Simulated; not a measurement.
## AlN (F-43m): optical mode 3 T2, moving along [-110] against strain, fitted and tested on a withheld row

System: AlN (F-43m), 1 N and 1 Al in the cell. From the study “AlN (F-43m) under uniaxial strain along [110]”.

Method: DFT PBE, scalar-relativistic, plane waves, PAW; PAW set soft_1. Settings shared by all rows: cutoff 420 eV. These are harmonic frequencies at zero temperature: anharmonic shifts, linewidths and thermal expansion are left out. Only the zone centre was solved, so an instability at another wavevector cannot show here.

Without the LO-TO term; optical modes are counted from below at rest and tracked from member to member by their patterns, and modes that stay within 0.3 cm⁻¹ of each other stand once; labels, where given, are those at rest; the edges not held and the atoms are relaxed in each cell.

The table, with one value held back:

```
strain (%)  optical mode 3 T2, moving along [-110] (cm⁻¹)
        -4                                         636.99
        -3                                         636.19
        -2                                         635.66
        -1                                         635.39
         0                                         635.36
         1                                         635.58
         2                                              ?
         3                                         636.75
         4                                         637.67
```

Choose a law, fit it, and give the withheld optical mode 3 T2, moving along [-110] (strain = 2 %).

**Law.** A mode that keeps its pattern shifts smoothly with strain, linearly at first; a cubic holds the slope and its change. In symbols, ω = c0 + c1 x + c2 x² + c3 x³, x in %, with optical mode 3 T2, moving along [-110] in cm⁻¹.

**Fit.** Least squares on 8 rows gives c0 = 635.362, c1 = 0.10086, c2 = 0.12306 and c3 = -9.6902e-4.

```
strain (%)  computed      fit  computed − fit
        -4    636.99  636.990           0.000
        -3    636.19  636.193          -0.003
        -2    635.66  635.660           0.000
        -1    635.39  635.385           0.005
         0    635.36  635.362          -0.002
         1    635.58  635.585          -0.005
         3    636.75  636.746           0.004
         4    637.67  637.672          -0.002
```

At zero strain the mode shifts by 0.101 cm⁻¹, or 0.0159 %, for each percent of strain.

**Prediction.** At strain = 2 % the law predicts 636.048 cm⁻¹. The computed value is 636.05 cm⁻¹, within one unit of its last digit of the prediction. The row lies between fitted rows, so this is an interpolation. The miss is of the size of the rounding of the printed values.

Wall times in the study that this comes from, which may hold more runs than are used here (PBE, AlN, 2 atoms, cutoff 420 eV), all on 4 threads of Arm Neoverse V2, shared host:

| run | k-mesh | runs | wall time |
| --- | --- | --- | --- |
| cell relaxation | 10×10×10 | 1 | 2.1 s |
| cell relaxation | 12×12×12 | 9 | 0.98 to 10 s each |
| DFPT phonons | 12×12×12 | 9 | 4.7 to 6.9 s each |

[Logs are printed without paths, hosts, clocks, repeated set-up lines and the standing remarks that a program may print on its own settings, such as how far it seeks lower states.]

[Hosts, paths, dates, database ids (printed as entryN), source tags and the programs' standing remarks are cut or masked in the printed files.]
